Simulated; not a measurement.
# SrO (Fm-3m): P_O, q = 0, part 2 of 2

Wanted: the geometry of P_O at charge 0 in SrO (Fm-3m), and the states that it brings. We take a cell of 54 host atoms with 1 O taken out and 1 P put in.

Plane-wave PAW DFT, r2SCAN; relaxation and single points of a defect supercell.

So far: The starting structure; Geometry, r2SCAN.

## 3. Single point

Level of this step: plane-wave PAW DFT, r2SCAN; single point of a neutral defect supercell on the structure relaxed with r2SCAN; PAW set soft_1.

Defect states can disperse in a cell of this size, so the energy is taken again at a 2×2×2 shifted mesh, on the relaxed structure. This run also reports how far each state near the gap is spread, and the spin density at the nuclei.

The sampling is now a 2×2×2 shifted mesh.

Contents of q0_M1.point/input.yaml:

```yaml
crystal:
  checkpoint: "../q0_M1.relax.run"
  host: checkpoint
basis:
  ecutwfc: 500
  xc_grid: 2
hamiltonian:
  xc: r2scan
  pseudopotentials: { kind: paw, paw: { folder: soft_1 } }
kpoints:
  mp_grid: { grid: [2, 2, 2], shift: [0.5, 0.5, 0.5] }
magnetization:
  spin_polarized: true
  initial_magnetization: 1
  spin_locking: { lock_magnetization: hard }
scf:
  occupations: { method: fermi_dirac, width: 0.01 }
  max_iter: 100
output:
  forces: true
  eigenvalues: true
  charged_corrections:
    epsilon: 3.86
    static_epsilon: 21.43
    defect_position: [0.666667, 0.666667, 0.333333]
  eigenstates: { localisation: true }
  populations: true
  efg: {}
checkpoint:
  read: "../q0_M1.relax.run"
  write: "../q0_M1.point.run"
  compress: false
  write_wavefunctions: false
  write_every: 100000
```

Run with:

```sh
$ dft run input.yaml --threads 4 --pin off --max-ram 15073MiB --backend cpu --events-out ev --progress --plain --runs-dir out
```

Numbers of over 12 decimals in the logs are rounded to 6 here.

Log:

```text
[...]
crystal.checkpoint: the structure is that of <dir>, a `relax` run, at its step 9: its result, under r2scan at a charge of 0 e; 54 atoms read, 0 with a starting moment; crystal.structure_sha256 for this input is
Sr: output.efg is read without spin–orbit coupling, which moves field gradients at and beside such atoms by some per cent and up to a factor of two; PAW files take it under magnetization.noncollinear and magnetization.spin_orbit
[...]
Crystal: 54 atoms, lattice volume = 927.516 Å³
Basis set: ecut = 500 eV, 23505 PW (Γ), exchange–correlation on 160×160×160 points (8 copies of the dense FFT grid, shifted against one another)
Bands: 270, of which v1, the nominal top of the filled ones, is band 216 counted from 1 (215 counted from 0)
Symmetry: 1 space group operations
[...]
k-points: 4 of 8 (time reversal used)
[...]
Stability of the state it starts from, as read at its close in the collinear treatment: not read, because the mixer in use, unlike msr1, does not test its closes by its own steps (another_mixer); its run was given moments
Starting moments: Σ|m| = 1 μB on 54 of 54 sites; this step starts from the density that it was given
[...]
SCF iter   1: F=—  HF=-111617.290040 eV  |F-HF|=—  |Δ(HF+E_count)|=         —  Δρ=3.16e-4 (↑3.16e-4 ↓2.85e-4)  dr2=3.46e-3  dr2_τ=4.29e-5  dr2_m=9.06e-5  M=1.000 μB ∫|m|=1.172 μB  β_m=1.20  ethr=4.53e-7  ⟨swp⟩=13.0  Hψ=21989  notcnv=0  defer=27
eigensolver tolerance schedule calibrated: the retry pair's looser diagonalisation under-reported the residual by θ = 0.44 (0.11/decade); [...]
[...]
SCF iter   2: F=—  HF=-111617.289468 eV  |F-HF|=—  |Δ(HF+E_count)|=   5.72e-4  Δρ=1.26e-4 (↑1.26e-4 ↓1.25e-4)  dr2=7.43e-4  dr2_τ=1.05e-5  dr2_m=2.02e-6  M=1.000 μB ∫|m|=1.170 μB  β_m=1.20  ethr=4.53e-7  ⟨swp⟩=2.0  Hψ=3315  notcnv=0  defer=23  κ⁻¹=1.0e0(r=1)
[...]
SCF iter  13: F=-111617.291117 eV  HF=-111617.291117 eV  |F-HF|=1.16e-10  |Δ(HF+E_count)|=   4.84e-8  Δρ=3.92e-7 (↑2.34e-7 ↓3.92e-7)  dr2=2.35e-9  dr2_τ=2.87e-11  dr2_m=1.77e-10  M=1.000 μB ∫|m|=1.167 μB  ethr=2.47e-12  ⟨swp⟩=7.2  Hψ=9313  notcnv=0
SCF 1 converged in 13 iterations: F = -111617.291117 eV  dr2 = 2.35e-9
[...]
this state was not tested for a lower state beside it, because the mixer in use, unlike msr1, does not test its closes by its own steps (another_mixer; see scf.mixing.algorithm and scf.lower_state_search)
SCF converged after 13 iterations
Magnetization: 1.0000 μB (216.0000 up, 215.0000 down)
Absolute magnetization: 1.1672 μB (∫|ρ↑−ρ↓|, with the PAW one-centre terms)
[...]
Per-site moments (μB) at R_I (Å): [(0.000210512, 1.054078), (0.00483843, 1.001946), (0.000210187, 1.054300), [... 51 left out ...]
Free energy (F): -111617.291117 eV
[...]
Internal energy: -111617.291117 eV  (E = F + TS)
E sigma→0 (E₀):  -111617.291117 eV
Fermi energy:    8.947592 (↑ 10.010602, ↓ 8.947592) eV
[...]
--- Forces (eV/Å), atoms counted from 1 ---
  atom   1  Sr    -0.00224139    -0.00298252     0.00185782
  atom   2  O     -0.00358916     0.00568991    -0.00012920
  [... 19 atoms left out ...]
  atom  22  O     -0.00690372     0.00277896    -0.00235921
  [... 4 atoms left out ...]
  atom  27  Sr    -0.00597152     0.00414746    -0.01273689
  [... 3 atoms left out ...]
  atom  31  Sr     0.01075392     0.00056731     0.01417368
  [... 1 atom left out ...]
  atom  33  Sr     0.01780408    -0.00089357     0.00570420
  [... 4 atoms left out ...]
  atom  38  O     -0.00166196     0.00185180    -0.00618053
  [... 4 atoms left out ...]
  atom  43  Sr    -0.01883114    -0.00025602    -0.00582009
  [... 1 atom left out ...]
  atom  45  Sr    -0.01250214    -0.00097580    -0.01410704
  [... 2 atoms left out ...]
  atom  48  O      0.00122854    -0.00261822     0.00583330
  atom  49  Sr     0.00529185    -0.00352423     0.01224116
  [... 2 atoms left out ...]
  atom  52  P      0.00013882    -0.00002103     0.00020512
  [... 2 atoms left out ...]
  max |Σ_I F_I| component: 6.27e-3 eV/Å
--- PAW observables at the nuclei: V_zz in 10²¹ V/m², potentials from the cell's mean, atoms counted from 1 ---
  [... 42 lines on atoms farther from the defect left out ...]
  atom  22  O  V_zz =    -0.256024   η = 0.5825   by run symmetry: allowed
            electrostatic potential = -626.031955 V   contact ρ = 2155.817170 e/Å³   contact ρ_s (e/Å³): all electrons +0.033074, valence +0.055739
  [... 8 lines on atoms farther from the defect left out ...]
  atom  27  Sr V_zz =    -6.705437   η = 0.0625   by run symmetry: allowed
[...]
atom  31  Sr V_zz =    -2.716636   η = 0.2524   by run symmetry: allowed
[...]
atom  33  Sr V_zz =    -7.015116   η = 0.0639   by run symmetry: allowed
[...]
atom  38  O  V_zz =    -0.286636   η = 0.3425   by run symmetry: allowed
[...]
atom  43  Sr V_zz =    -7.006685   η = 0.0641   by run symmetry: allowed
[...]
atom  45  Sr V_zz =    -2.718348   η = 0.2543   by run symmetry: allowed
[...]
atom  48  O  V_zz =    -0.286370   η = 0.3266   by run symmetry: allowed
[...]
atom  49  Sr V_zz =    -6.700427   η = 0.0624   by run symmetry: allowed
[...]
atom  52  P  V_zz =   +19.436552   η = 0.0116   by run symmetry: allowed
[...]
--- Band table (eV; the first three rows and the last of 8) ---
[...]
[... further k-points left out ...]
--- Löwdin populations: 54 sites ---
  site symbol       q [e]    m [muB]
     0     Sr      8.3308    -0.0000
     1      O      7.3829     0.0049
  [... 19 atoms left out ...]
    21      O      7.3688     0.0134
  [... 4 atoms left out ...]
    26     Sr      8.3415     0.0012
  [... 3 atoms left out ...]
    30     Sr      8.3304     0.0133
  [... 1 atom left out ...]
    32     Sr      8.3425     0.0003
  [... 4 atoms left out ...]
    37      O      7.3682     0.0148
  [... 4 atoms left out ...]
    42     Sr      8.3425     0.0003
  [... 1 atom left out ...]
    44     Sr      8.3304     0.0133
  [... 2 atoms left out ...]
    47      O      7.3682     0.0148
    48     Sr      8.3415     0.0012
  [... 2 atoms left out ...]
    51      P      6.3997     0.8284
  [... 2 atoms left out ...]
  spilling = 0.018262 (of n_electrons = 431.000000)
```

It took 7.5 min on 4 threads of Intel Xeon Platinum 8175M at 2.50GHz (Skylake/Cascade Lake), shared host; peak memory 6.5 GiB.

Under r2SCAN at a 2×2×2 shifted mesh the largest force component on this structure is 0.02 eV/Å.

States next to the filling edge at the first k-point, on the run's own zero (eigenstates.tsv). The participation number counts the atoms that a state is spread over, of 54; bands count from 0.

```csv
spin,band,energy (eV),occupation,participation,largest share on,share
down,209,7.454,1.00,18.7,O42,0.08
down,210,7.458,1.00,21.2,O18,0.08
down,211,7.522,1.00,20.3,O18,0.07
down,212,7.529,1.00,19.7,O26,0.07
down,213,8.582,1.00,2.7,P52,0.60
down,214,8.632,1.00,2.8,P52,0.59
down,215,9.351,0.00,2.5,P52,0.62
down,216,11.808,0.00,49.0,Sr33,0.03
down,217,11.820,0.00,49.0,Sr31,0.03
down,218,11.910,0.00,47.7,P52,0.04
down,219,12.277,0.00,47.7,Sr31,0.03
up,210,7.454,1.00,21.1,O18,0.08
up,211,7.518,1.00,20.1,O18,0.07
up,212,7.519,1.00,18.8,O26,0.07
up,213,7.790,1.00,6.1,P52,0.37
up,214,8.418,1.00,2.8,P52,0.59
up,215,8.455,1.00,3.0,P52,0.57
up,216,11.787,0.00,48.2,Sr31,0.03
up,217,11.788,0.00,48.8,Sr27,0.03
up,218,11.897,0.00,47.1,P52,0.04
up,219,12.248,0.00,47.3,P52,0.03
up,220,12.250,0.00,47.3,P52,0.03
```

Under r2SCAN at the first k-point of a 2×2×2 shifted mesh, the highest filled state is spin down, spread over 3 of 54 atoms, and the lowest empty one, 0.72 eV above it, is spin down, spread over 3 of 54 atoms.

Valence electrons by atom (Löwdin), nearest atoms first, with the excess over far atoms of the same element, which can also hold differences between inequivalent host sites (the log counts sites from 0):

| atom | distance from the centre (Å) | electrons | excess |
| --- | --- | --- | --- |
| P52 | 0.00 | 6.400 | - |
| Sr31 | 2.76 | 8.330 | 0.000 |
| Sr45 | 2.77 | 8.330 | 0.000 |
| Sr49 | 2.78 | 8.342 | 0.011 |
| Sr33 | 2.79 | 8.342 | 0.012 |
| Sr43 | 2.79 | 8.342 | 0.012 |
| Sr27 | 2.79 | 8.342 | 0.011 |
| O38 | 3.67 | 7.368 | -0.009 |

The largest moments in the atoms' spheres: P52 0.50, Sr31 0.02, Sr45 0.02, O20 0.02, O12 0.02, O38 0.01 μB.

Isotropic hyperfine couplings from the contact spin densities (Fermi contact term with core polarisation, no dipolar part), the largest:

| atom | isotope | distance from the centre (Å) | contact spin density (e/Å³) | A (MHz) |
| --- | --- | --- | --- | --- |
| P52 | 31P | 0.00 | 0.173 | 46.4 |
| Sr31 | 87Sr | 2.76 | 0.901 | -25.9 |
| Sr45 | 87Sr | 2.77 | 0.900 | -25.9 |
| O20 | 17O | 5.18 | 0.0545 | -4.9 |
| O12 | 17O | 5.19 | 0.0544 | -4.9 |
| O38 | 17O | 3.67 | 0.0373 | -3.3 |
| O48 | 17O | 3.68 | 0.0372 | -3.3 |
| O10 | 17O | 3.68 | 0.0331 | -3.0 |
| O22 | 17O | 3.67 | 0.0331 | -3.0 |
| Sr5 | 87Sr | 7.74 | 0.0556 | -1.6 |

From the caveats of place-levels on the r2SCAN run of this state at a 2×2×2 shifted mesh, each cut to its opening words:

- charge 0 (1 μB): its alignment with the host at atomic sites is doubtful: the cell is too small to show whether the defect's potential has decayed: take a larger one
- charge 0 (1 μB): flagged: stability check not made

## 4. What came out

```
charge                                                                 : 0
total moment                                                           : 1.00 μB, locked in the input
energy gained in the first finished relaxation of this state as set up : 2.74 eV, from the randomly displaced start
largest displacement from the ideal sites                              : 0.21 Å
neighbours of P52                                                      : Sr 2.76, Sr 2.76, Sr 2.79, Sr 2.79, Sr 2.79, Sr 2.79 Å
move of P52 off its site                                               : 0.00 Å
highest filled state at the first k-point                              : spin down, spread over 3 of 54 atoms
lowest empty state at the first k-point                                : 0.72 eV above it, spin down, spread over 3 of 54 atoms
largest moment in an atom's sphere                                     : 0.50 μB on P52
largest contact hyperfine coupling                                     : 46 MHz (31P, P52)
```

At charge 0 the cell relaxes by 2.74 eV from its start (a figure that depends in part on that start) in its first finished relaxation; after the last one (r2SCAN) atoms stand up to 0.21 Å from the ideal sites; at the first k-point the highest filled state is spread over 3 of 54 atoms and the lowest empty one lies 0.72 eV above it. place-levels (r2SCAN) holds charge 0 at 1 μB, and puts (+1/0) at 0.75 eV and (0/−1) at 1.66 eV above the valence top, with a gap of 3.80 eV. The energy fell by 2.745 eV from the randomly displaced start; against the sites as typed, Sr43 ends farthest off, by 0.21 Å, once the mean shift is taken out. Limits: r2SCAN makes the gap too small and tends to spread out bound carriers.

[Logs are printed without paths, hosts, clocks, repeated set-up lines and the standing remarks that a program may print on its own settings, such as how far it seeks lower states.]

[Hosts, paths, dates, database ids (printed as entryN), source tags and the programs' standing remarks are cut or masked in the printed files.]

[A defect's name tells the site on which it was built; relaxed atoms can leave that site.]

[For some hosts the program warned that the k-mesh of the response run may be too coarse for force constants and the static dielectric constant; such warnings are not shown here.]
